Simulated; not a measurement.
# BN (F-43m) under uniaxial strain along [110]

Aim: how do the optical modes of BN (F-43m) shift and split under this strain?

Calculated with an electronic-structure code; DFT PBE, scalar-relativistic, plane waves, PAW; PAW set soft_1.

### 1. The structure

Symmetry: F-43m, No. 216, cubic system. The conventional cell has a = 3.626 Å, b = 3.626 Å, c = 3.626 Å, α = 90.00°, β = 90.00°, γ = 90.00°. Nearest to B lie 4 N at 1.57 Å. Nearest to N lie 4 B at 1.57 Å. Farther neighbours and most contacts between anions are not listed.

### 2. Bringing the structure to rest

The cell and atoms are relaxed, since residual forces and stress would shift the frequencies.

input.yaml reads:

```yaml
crystal:
  lattice:
    - [0.0, 1.813001, 1.813001]
    - [1.813001, 0.0, 1.813001]
    - [1.813001, 1.813001, 0.0]
  atoms:
    - { symbol: B, position: [0.0, 0.0, 0.0] }
    - { symbol: "N", position: [0.25, 0.25, 0.25] }
kpoints:
  mp_grid: { grid: [12, 12, 12] }
hamiltonian:
  xc: pbe
  pseudopotentials: { kind: paw, paw: { folder: soft_1 } }
scf:
  occupations: { method: gaussian, width: 0.02 }
output:
  forces: true
  stress: true
  eigenvalues: true
relax:
  adjacent_minimum: "off"
  f_tol: 0.005
  max_steps: 80
  cell: { stress_tol: 0.05 }
```

On the command line:

```bash
dft run input.yaml --threads 4 --pin off --max-ram 10240MiB --backend cpu --events-out ev --progress --plain --runs-dir out
```

Numbers of over 12 decimals in the logs are rounded to 6 here.

What it wrote:

```text
Engine: dft, x86_64-unknown-linux-gnu
Pseudopotentials: kind: paw
Pseudopotential: B, paw, valence charge 3, recommended cutoff 420 eV (normal), soft_1/B.paw
Pseudopotential: N, paw, valence charge 5, recommended cutoff 420 eV (normal), soft_1/N.paw
Functional definition: PBE
  parameter kappa = 0.804
  parameter beta = 0.066725
  exchange = pbe_x(kappa = kappa, mu = beta*pi^2/3)
  correlation = pbe_c(beta = beta)
Crystal: 2 atoms, lattice volume = 11.919 Å³
Basis set: ecut = 420 eV, 259 PW (Γ), exchange–correlation on 36×36×36 points (8 copies of the dense FFT grid, shifted against one another)
Bands: 8, of which v1, the nominal top of the filled ones, is band 4 counted from 1 (3 counted from 0)
Symmetry: 24 space group operations
Space group: F-43m (ITA 216), of the structure as read, at distance tolerance 2.3e-5 Å
k-points: 72 of 1728 (time reversal used)
Non-local potential: B, projectors of the file, l = 0: 2, l = 1: 2, l = 2: 1
Non-local potential: N, projectors of the file, l = 0: 2, l = 1: 2, l = 2: 1
PAW form: soft (Blöchl's): semilocal exchange-correlation on the pseudo side does not see the compensation charge
PAW one-centre angular grid: B, 110 points (default); XC on 64 Gauss nodes
PAW one-centre angular grid: N, 110 points (default); XC on 64 Gauss nodes
Initial density: superposition of atomic densities (chi_scale 0.1, normalization cell, long waves kept (reshape's long-wave potential 0.00 eV rms))
Initial wavefunctions: pseudopotential atomic-orbital guess
Functional: x = pbe(κ = 0.804, μ = 0.219515), c = pbe(β = 0.066725)
SCF iter   1: F=—  HF=-542.918902 eV  |F-HF|=—  |Δ(HF+E_count)|=         —  Δρ=1.43e-1  dr2=2.00e0  ethr=3.10e-3  ⟨swp⟩=4.6  Hψ=3690  notcnv=0
preconditioner: auto → none  [insulator: Δε(μ)=5.710 eV  Ē_g=20.190 eV  σ=0.020 eV  W_gap=1.00  n_scr=0 (ndim 8)  ℏωp=30.4 eV  f_vac=0.000  D(μ)=0.00/eV (n_scr^D=0)  ε∞_Penn≈3.3]
SCF iter   2: F=—  HF=-542.334845 eV  |F-HF|=—  |Δ(HF+E_count)|=   5.84e-1  Δρ=6.39e-2  dr2=2.66e-1  ethr=3.10e-3  ⟨swp⟩=2.0  Hψ=1710  notcnv=0
SCF iter   3: F=—  HF=-542.283183 eV  |F-HF|=—  |Δ(HF+E_count)|=   5.17e-2  Δρ=2.32e-2  dr2=3.82e-2  ethr=3.10e-3  ⟨swp⟩=3.0  Hψ=1069  notcnv=0
SCF iter   4: F=—  HF=-542.279910 eV  |F-HF|=—  |Δ(HF+E_count)|=   3.27e-3  Δρ=2.95e-3  dr2=3.70e-4  ethr=4.78e-4  ⟨swp⟩=3.0  Hψ=1152  notcnv=0
SCF iter   5: F=—  HF=-542.280051 eV  |F-HF|=—  |Δ(HF+E_count)|=   1.41e-4  Δρ=2.82e-4  dr2=4.61e-6  ethr=4.62e-6  ⟨swp⟩=3.0  Hψ=1075  notcnv=0
SCF iter   6: F=—  HF=-542.280051 eV  |F-HF|=—  |Δ(HF+E_count)|=   3.86e-7  Δρ=1.93e-5  dr2=1.10e-8  ethr=1.25e-9  ⟨swp⟩=4.1  Hψ=3309  notcnv=0
SCF iter   7: F=-542.280051 eV  HF=-542.280051 eV  |F-HF|=2.40e-10  |Δ(HF+E_count)|=   2.25e-8  Δρ=2.08e-6  dr2=4.49e-10  ethr=1.37e-10  ⟨swp⟩=1.2  Hψ=1735  notcnv=0
SCF 1 converged in 7 iterations: F = -542.280051 eV  dr2 = 4.49e-10
  greatest PAW one-centre occupation: 0.788 electrons in one spin orbital (limit 2), on the N atom at site 1 (counted from 0), in its partial waves of l = 0
relax step   1: F+E_penalty+E_count = -542.28005131 eV  Δ(F+E_penalty+E_count) = +0.000e0 eV  max|allowed force component| = 4.348e-16 eV/Å  Δτ_max = 0.0000 Å  P = -0.596 GPa  Ω = 11.919 Å³  (7 SCF iters, dr2 threshold 1.00e-7 eV, accepted)
Crystal: 2 atoms, lattice volume = 11.908 Å³
Initial density: handed on by an earlier stage of this run
Initial wavefunctions: those handed on with the density
iter 1 solved again at ethr=6.53e-8 eV; its pass at ethr=3.10e-3 eV (dr2=5.22e-6 eV) is discarded
SCF iter   1: F=—  HF=-542.280123 eV  |F-HF|=—  |Δ(HF+E_count)|=         —  Δρ=2.21e-4  dr2=5.08e-6  ethr=6.53e-8  ⟨swp⟩=1.0  Hψ=3975  notcnv=0
preconditioner: auto → none  [insulator: Δε(μ)=4.459 eV  Ē_g=19.892 eV  σ=0.020 eV  W_gap=1.00  n_scr=0 (ndim 8)  ℏωp=30.4 eV  f_vac=0.000  D(μ)=0.00/eV (n_scr^D=0)  ε∞_Penn≈3.3]
SCF iter   2: F=—  HF=-542.280122 eV  |F-HF|=—  |Δ(HF+E_count)|=   4.39e-7  Δρ=8.38e-5  dr2=6.50e-7  ethr=6.35e-8  ⟨swp⟩=2.4  Hψ=863  notcnv=0
SCF iter   3: F=-542.280122 eV  HF=-542.280122 eV  |F-HF|=1.82e-8  |Δ(HF+E_count)|=   1.15e-7  Δρ=2.90e-5  dr2=9.09e-8  ethr=2.50e-9  ⟨swp⟩=5.0  Hψ=2866  notcnv=0
SCF 2 converged in 3 iterations: F = -542.280122 eV  dr2 = 9.09e-8
relax step   2: F+E_penalty+E_count = -542.28012208 eV  Δ(F+E_penalty+E_count) = -7.077e-5 eV  max|allowed force component| = 1.872e-16 eV/Å  Δτ_max = 0.0000 Å  P = -0.252 GPa  Ω = 11.908 Å³  energy of the carried Pulay correction = +4.200e-5 eV  (3 SCF iters, dr2 threshold 2.00e-7 eV, accepted)
Crystal: 2 atoms, lattice volume = 11.900 Å³
iter 1 solved again at ethr=4.75e-8 eV; its pass at ethr=3.10e-3 eV (dr2=3.80e-6 eV) is discarded
SCF iter   1: F=—  HF=-542.280159 eV  |F-HF|=—  |Δ(HF+E_count)|=         —  Δρ=1.87e-4  dr2=3.71e-6  ethr=4.75e-8  ⟨swp⟩=1.0  Hψ=3972  notcnv=0
preconditioner: auto → none  [insulator: Δε(μ)=4.459 eV  Ē_g=19.902 eV  σ=0.020 eV  W_gap=1.00  n_scr=0 (ndim 8)  ℏωp=30.4 eV  f_vac=0.000  D(μ)=0.00/eV (n_scr^D=0)  ε∞_Penn≈3.3]
SCF iter   2: F=—  HF=-542.280159 eV  |F-HF|=—  |Δ(HF+E_count)|=   1.46e-8  Δρ=7.41e-5  dr2=4.98e-7  ethr=4.64e-8  ⟨swp⟩=2.2  Hψ=869  notcnv=0
SCF iter   3: F=-542.280159 eV  HF=-542.280159 eV  |F-HF|=1.32e-8  |Δ(HF+E_count)|=   6.66e-8  Δρ=2.56e-5  dr2=7.10e-8  ethr=1.99e-9  ⟨swp⟩=5.0  Hψ=2862  notcnv=0
SCF 3 converged in 3 iterations: F = -542.280159 eV  dr2 = 7.10e-8
relax step   3: F+E_penalty+E_count = -542.28015906 eV  Δ(F+E_penalty+E_count) = -3.698e-5 eV  max|allowed force component| = 1.525e-16 eV/Å  Δτ_max = 0.0000 Å  P = +0.002 GPa  Ω = 11.900 Å³  energy of the carried Pulay correction = +7.282e-5 eV  (3 SCF iters, dr2 threshold 1.59e-7 eV, accepted)
Initial wavefunctions: pseudopotential atomic-orbital guess (no wavefunctions were taken with the density)
iter 1 solved again at ethr=5.97e-9 eV; its pass at ethr=3.10e-3 eV (dr2=4.78e-7 eV) is discarded
SCF iter   1: F=—  HF=-542.280072 eV  |F-HF|=—  |Δ(HF+E_count)|=         —  Δρ=2.91e-5  dr2=7.03e-8  ethr=5.97e-9  ⟨swp⟩=3.0  Hψ=5473  notcnv=0
preconditioner: auto → none  [insulator: Δε(μ)=4.458 eV  Ē_g=19.902 eV  σ=0.020 eV  W_gap=1.00  n_scr=0 (ndim 8)  ℏωp=30.4 eV  f_vac=0.000  D(μ)=0.00/eV (n_scr^D=0)  ε∞_Penn≈3.3]
SCF iter   2: F=—  HF=-542.280073 eV  |F-HF|=—  |Δ(HF+E_count)|=   8.71e-7  Δρ=1.45e-5  dr2=1.25e-8  ethr=8.79e-10  ⟨swp⟩=2.0  Hψ=786  notcnv=0
SCF iter   3: F=—  HF=-542.280073 eV  |F-HF|=—  |Δ(HF+E_count)|=   4.29e-9  Δρ=5.15e-6  dr2=2.63e-9  ethr=1.57e-10  ⟨swp⟩=2.0  Hψ=848  notcnv=0
SCF iter   4: F=—  HF=-542.280073 eV  |F-HF|=—  |Δ(HF+E_count)|=  2.21e-10  Δρ=7.55e-7  dr2=2.06e-11  ethr=3.28e-11  ⟨swp⟩=2.3  Hψ=882  notcnv=0
SCF iter   5: F=-542.280073 eV  HF=-542.280073 eV  |F-HF|=4.55e-13  |Δ(HF+E_count)|=  2.93e-11  Δρ=6.66e-8  dr2=1.91e-13  ethr=1.00e-12  ⟨swp⟩=5.0  Hψ=1947  notcnv=0
SCF 4 converged in 5 iterations: F = -542.280073 eV  dr2 = 1.91e-13
relax step   4: F+E_penalty+E_count = -542.28007326 eV  Δ(F+E_penalty+E_count) = +8.581e-5 eV  max|allowed force component| = 1.434e-16 eV/Å  Δτ_max = 0.0000 Å  P = -0.009 GPa  Ω = 11.900 Å³  stress off target by 8.92e-3 GPa  SCF on the basis re-selected at this cell (its energy is not comparable with the rows above)  (5 SCF iters)
basis re-selected at this cell: Δ(F+E_penalty+E_count) = +8.581e-5 eV, ΔP = -0.011 GPa vs the last step (what re-selecting the basis moved, of the pressure what is left beyond the Pulay correction that the steps carried, after the strain that the cell walked since its last selection, with what the two solves' SCF thresholds leave and, on support functions, any second-order correction that the steps lacked; it is no m [...]
SCF converged after 5 iterations
Free energy (F): -542.280073 eV
Harris-Foulkes:  -542.280073 eV  (|F-HF|=4.55e-13)
Internal energy: -542.280073 eV  (E = F + TS)
E sigma→0 (E₀):  -542.280073 eV
Fermi energy:    13.277999 eV
--- Per-component energies (eV) ---
  E_band       = 25.697233
  E_kinetic    = 183.194976
  E_local      = -159.620885  (includes V_loc(G=0)·N_el)
  E_nonlocal   = 42.146191
  E_hartree    = 49.222986
  E_xc         = -93.114797
  E_vxc        = -115.141477  (∫ρ·V_xc dr)
  E_paw        = -206.623367  (= ΣΔE_a)
  E_vpaw       = -23.328534  (= ΣTr[D̂ρ^β])
  E_aug_tail   = 0.000993  (compensation charges beyond the density's cutoff)
  E_ewald      = -357.486172
  E_smearing   = -0.000000  (= −TS)
  E_closure    = -0.000000  (closes the sum)
  Σ components = -542.280073   (vs F -542.280073, Δ=0.00e0)
--- Forces (eV/Å), atoms counted from 1 ---
  atom   1  B      0.00000000    -0.00000000    -0.00000000
  atom   2  N     -0.00000000    -0.00000000    -0.00000000
  max |Σ_I F_I| component: 3.05e-16 eV/Å
--- Stress (GPa, compression-positive) ---
       -0.008918       0.000000       0.000000
        0.000000      -0.008918       0.000000
       -0.000000       0.000000      -0.008918
  P = ⅓ Tr σ = -0.0089 GPa (-0.089 kbar)
--- Band table (eV; the first three rows and the last of 72) ---
  k-point 0: bands = ["-9.0986", "11.0489", "11.0489", "11.0489", "19.8382", "19.8382", "19.8382", "21.2486"]
  k-point 1: bands = ["-8.9304", "10.1414", "10.8699", "10.8699", "20.0322", "20.1098", "20.1098", "21.8237"]
  k-point 2: bands = ["-8.4323", "8.0532", "10.4339", "10.4339", "20.3228", "20.7414", "20.7414", "23.1684"]
  k-point 71: bands = ["-3.2542", "3.4952", "4.1428", "4.5989", "20.6211", "24.2515", "25.5071", "25.5896"]
--- Relaxed structure (3 steps of the walk, 3 accepted, 1 SCFs on fresh bases) ---
  F+E_penalty+E_count = -542.28007326 eV   max|allowed force component| = 1.434e-16 eV/Å   (the final SCF, on the basis selected at the relaxed cell)
  cell:  # Å, volume = 11.8997 Å³
    - [0, 1.812043, 1.812043]
    - [1.812043, 0, 1.812043]
    - [1.812043, 1.812043, 0]
  atoms:
    - { symbol: B, position: [0, 0, 0] }
    - { symbol: N, position: [0.25, 0.25, 0.25] }
```

Run time: 4.4 s. Hardware: 4 threads of Intel Xeon at 2.50GHz (Skylake/Cascade Lake), shared host; peak memory 0.31 GiB.

Little changed from the start: no atom moved by 0.005 Å and no cell edge by 0.1 %.

This step gave:

```
pressure          : -0.008918 GPa
gap on the k-mesh : 4.458 eV
volume per atom   : 5.950 Å³
```

In this step the volume went from 5.96 to 5.95 Å³/atom.

### 3. Tight relaxation

Phonons need small forces and stress, so the relaxation is finished with tight tolerances on 12×12×12 k points.

input.yaml, the sections that differ from step 2:

```yaml
crystal:
  lattice:
    - [0.0, 1.8120428284, 1.8120428284]
    - [1.8120428284, 0.0, 1.8120428284]
    - [1.8120428284, 1.8120428284, 0.0]
  atoms:
    - { symbol: B, position: [0.0, 0.0, 0.0] }
    - { symbol: "N", position: [0.25, 0.25, 0.25] }
scf:
  occupations: { method: fixed }
relax:
  adjacent_minimum: "off"
  f_tol: 0.001
  max_steps: 60
  cell: { stress_tol: 0.01 }
# kpoints, hamiltonian, output: as in step 2
```

What it wrote:

```text
[...]
Crystal: 2 atoms, lattice volume = 11.900 Å³
Basis set: ecut = 420 eV, 259 PW (Γ), exchange–correlation on 36×36×36 points (8 copies of the dense FFT grid, shifted against one another)
Bands: 8, of which v1, the nominal top of the filled ones, is band 4 counted from 1 (3 counted from 0)
Symmetry: 24 space group operations
[...]
k-points: 72 of 1728 (time reversal used)
[...]
P = ⅓ Tr σ = -0.0089 GPa (-0.089 kbar)
--- Band table (eV; the first three rows and the last of 72) ---
[...]
--- Relaxed structure (1 steps of the walk, 1 accepted, 1 SCFs on fresh bases) ---
[...]
cell:  # Å, volume = 11.8997 Å³
    - [0.0, 1.8120428284, 1.8120428284]
    - [1.8120428284, 0.0, 1.8120428284]
    - [1.8120428284, 1.8120428284, 0.0]
  atoms:
    - { symbol: B, position: [0.0, 0.0, 0.0] }
    - { symbol: N, position: [0.25, 0.25, 0.25] }
[key lines of the parts left out:]
SCF converged after 4 iterations
Free energy (F): -542.280073 eV
Fermi energy:    11.048871 eV
```

Wall time 2.3 s (4 threads); peak memory 0.3 GiB.

Little changed from the start: no atom moved by 0.005 Å and no cell edge by 0.1 %.

Numbers from this step:

* pressure: -0.008915 GPa

The forces vanish by symmetry and the pressure is -0.009 GPa, within the tolerances set. The cell now holds 5.95 Å³/atom.

### 4. Zone-centre response at rest

The modes at rest are the reference of the series, and the response to a field gives the dielectric tensor and the Born charges.

Edit input.yaml of step 3 so:

```diff
@@ -16,9 +16,6 @@
 output:
-  forces: true
-  stress: true
   eigenvalues: true
-relax:
-  adjacent_minimum: "off"
-  f_tol: 0.001
-  max_steps: 60
-  cell: { stress_tol: 0.01 }
+phonons:
+  method: dfpt
+  dielectric: true
+  rigid_motions: translations
```

What it wrote:

```text
[...]
Crystal: 2 atoms, lattice volume = 11.900 Å³
Basis set: ecut = 420 eV, 259 PW (Γ), exchange–correlation on 36×36×36 points (8 copies of the dense FFT grid, shifted against one another)
Bands: 8, of which v1, the nominal top of the filled ones, is band 4 counted from 1 (3 counted from 0)
Symmetry: 24 space group operations
k-points: 280 of 1728 (irreducible under 4 space group operations, time reversal used)
[...]
SCF iter   1: F=—  HF=-542.921303 eV  |F-HF|=—  |Δ(HF+E_count)|=         —  Δρ=1.44e-1  dr2=2.00e0  ethr=3.10e-3  ⟨swp⟩=3.9  Hψ=12662  notcnv=0  defer=486
[...]
SCF iter   8: F=-542.280073 eV  HF=-542.280073 eV  |F-HF|=6.82e-13  |Δ(HF+E_count)|=  9.67e-11  Δρ=1.08e-7  dr2=7.57e-13  ethr=1.25e-12  ⟨swp⟩=6.5  Hψ=11438  notcnv=0
SCF 1 converged in 8 iterations: F = -542.280073 eV  dr2 = 7.57e-13
[...]
NSCF: frozen V_eff on 1 k-points
DFPT response loops at Γ: preconditioner auto → none (the input reference at scf.mixing.eps_inf says where Resta's filter doesn't serve); β = 0.50; Broyden in place of MSR1
SCF converged after 8 iterations
Free energy (F): -542.280073 eV
[...]
Internal energy: -542.280073 eV  (E = F + TS)
E sigma→0 (E₀):  -542.280073 eV
Fermi energy:    11.048870 eV
[...]
--- Band table (eV; the first three rows and the last of 280) ---
[...]
--- Phonons (Γ-DFPT): 2 representative perturbations + reference, on 280 of 1728 k-points (Σ response iterations 6) ---
  k mesh reduced under 4 symmetry operations, with k and −k counted as one. Each operation leaves every solved perturbation unchanged. A smaller set is not considered because the run solves the response to a homogeneous field
  ASR residual: 4.714e-5 → 0.000e0 eV/Å²; symmetrization residual: 4.594e-7 eV/Å²
  ASR residual per site (eV/Å²): 2.63e-7 4.71e-5
  Γ frequencies (cm⁻¹): 0.00 0.00 0.00 1025.29 1025.29 1025.29
  ε∞ (high-frequency dielectric tensor):
        4.615035     0.000000    -0.000000
       -0.000000     4.615035     0.000000
       -0.000000     0.000000     4.615035
  ε⁰ (static dielectric tensor: ions relaxed, cell fixed):
        6.976344    -0.000000     0.000000
       -0.000000     6.976344    -0.000000
        0.000000    -0.000000     6.976344
  ε⁰ − ε∞ (ionic part):
        2.361309    -0.000000     0.000000
       -0.000000     2.361309    -0.000000
        0.000000    -0.000000     2.361309
  softest optical mode at Γ: 1025.29 cm⁻¹; the repairs (sum rule, projections) moved no ω² at Γ by more than (0.99 cm⁻¹)²
  Born effective charges Z* (e; rows j = field, columns β = displacement):
    site 0:
         1.91378   -0.00000    0.00000
         0.00000    1.91378   -0.00000
         0.00000   -0.00000    1.91378
    site 1:
        -1.91378    0.00000   -0.00000
        -0.00000   -1.91378    0.00000
        -0.00000    0.00000   -1.91378
  Z* charge neutrality: 6.582e-8 e pre-enforcement
  k-mesh period / interband length: 30.8 Å / 1.30 Å = 23.62 at k = (0.0000, 0.0000, 0.0000), direct gap 8.789 eV — 14 or more, which is no proof of convergence
  optical modes at Γ without the LO–TO term, one row a degenerate level:
      ω (cm⁻¹)  modes    IR ((D/Å)²/amu)
       1025.29      3            41.5474
  optical modes at Γ + LO–TO along q̂ = [1.0000, 0.0000, 0.0000]:
      ω (cm⁻¹)  modes    IR ((D/Å)²/amu)
       1025.29      2            27.6983
       1260.59      1            13.8491
  optical modes at Γ + LO–TO along q̂ = [0.0000, 1.0000, 0.0000]:
      ω (cm⁻¹)  modes    IR ((D/Å)²/amu)
       1025.29      2            27.6983
       1260.59      1            13.8491
  optical modes at Γ + LO–TO along q̂ = [0.0000, 0.0000, 1.0000]:
      ω (cm⁻¹)  modes    IR ((D/Å)²/amu)
       1025.29      2            27.6983
       1260.59      1            13.8491
```

It took 9.5 s on 4 threads; peak memory 0.4 GiB; 29 s of CPU time.

Numbers from this step:

* sum-rule residual before enforcement: 4.71e-5 eV/Å²
* miss of the charge sum rule: 6.58e-8 e
* point group: -43m
* highest optical mode at the zone centre (no LO-TO term): 1025 cm⁻¹
* lowest optical zone-centre mode: 1025 cm⁻¹
* mean high-frequency dielectric constant: 4.615
* largest Born charge (third of the trace): 1.914 e
* mean static dielectric constant: 6.976
* top of the zone-centre spectrum with the field: 1261 cm⁻¹

Without the LO-TO term. Patterns of degenerate modes are one choice out of their space. The modes at Γ (shares of kinetic energy by element, %):

```
mode  frequency (cm⁻¹)  symmetry  B %  N %
   1               0.0  acoustic   44   56
   2               0.0  acoustic   44   56
   3               0.0  acoustic   44   56
   4            1025.3        T2   56   44
   5            1025.3        T2   56   44
   6            1025.3        T2   56   44
```

Displacements in mode 6 (1025.3 cm⁻¹), the largest set to 1:
```
B1   0.00  0.00  1.00
N2   0.00  0.00 -0.77
```

Optical modes at the zone centre, without and with the macroscopic field of the longitudinal modes; each column is sorted by frequency, so a row need not hold one and the same mode. Modes with and without the field, by row:

```
rank among optical modes  no field (cm⁻¹)  q along (1, 0, 0) (cm⁻¹)
                       1             1025                      1025
                       2             1025                      1025
                       3             1025                      1261
```

Born charge (rows field, columns displacement) (e), principal values of the symmetric part by kind of site:

| atom | atoms with these values | low | middle | high | mean |
| --- | --- | --- | --- | --- | --- |
| B1 | 1 | 1.91 | 1.91 | 1.91 | 1.91 |
| N2 | 1 | -1.91 | -1.91 | -1.91 | -1.91 |

In full for N2:

```
-1.91  0.00  0.00
 0.00 -1.91  0.00
 0.00  0.00 -1.91
```

High-frequency dielectric tensor:

```
4.62 0.00 0.00
0.00 4.62 0.00
0.00 0.00 4.62
```

Static dielectric tensor (ions relaxed, fixed cell):

```
6.98 0.00 0.00
0.00 6.98 0.00
0.00 0.00 6.98
```

Transverse modes. Lines of the infrared spectrum (strongest = 100):

```csv
position (cm⁻¹),label,relative intensity
1025,T2,100
```

Before it was imposed, the acoustic sum rule was missed by 4.7e-5 eV/Å² and the charge sum rule by 6.6e-8 e. Small misses are needed for a sound result but don't prove that mesh and cutoff are converged. The lowest optical mode is real, 1025 cm⁻¹.

[end of part 1 of 2]

[Logs are printed without paths, hosts, clocks, repeated set-up lines and the standing remarks that a program may print on its own settings, such as how far it seeks lower states.]

[Hosts, paths, dates, database ids (printed as entryN), source tags and the programs' standing remarks are cut or masked in the printed files.]
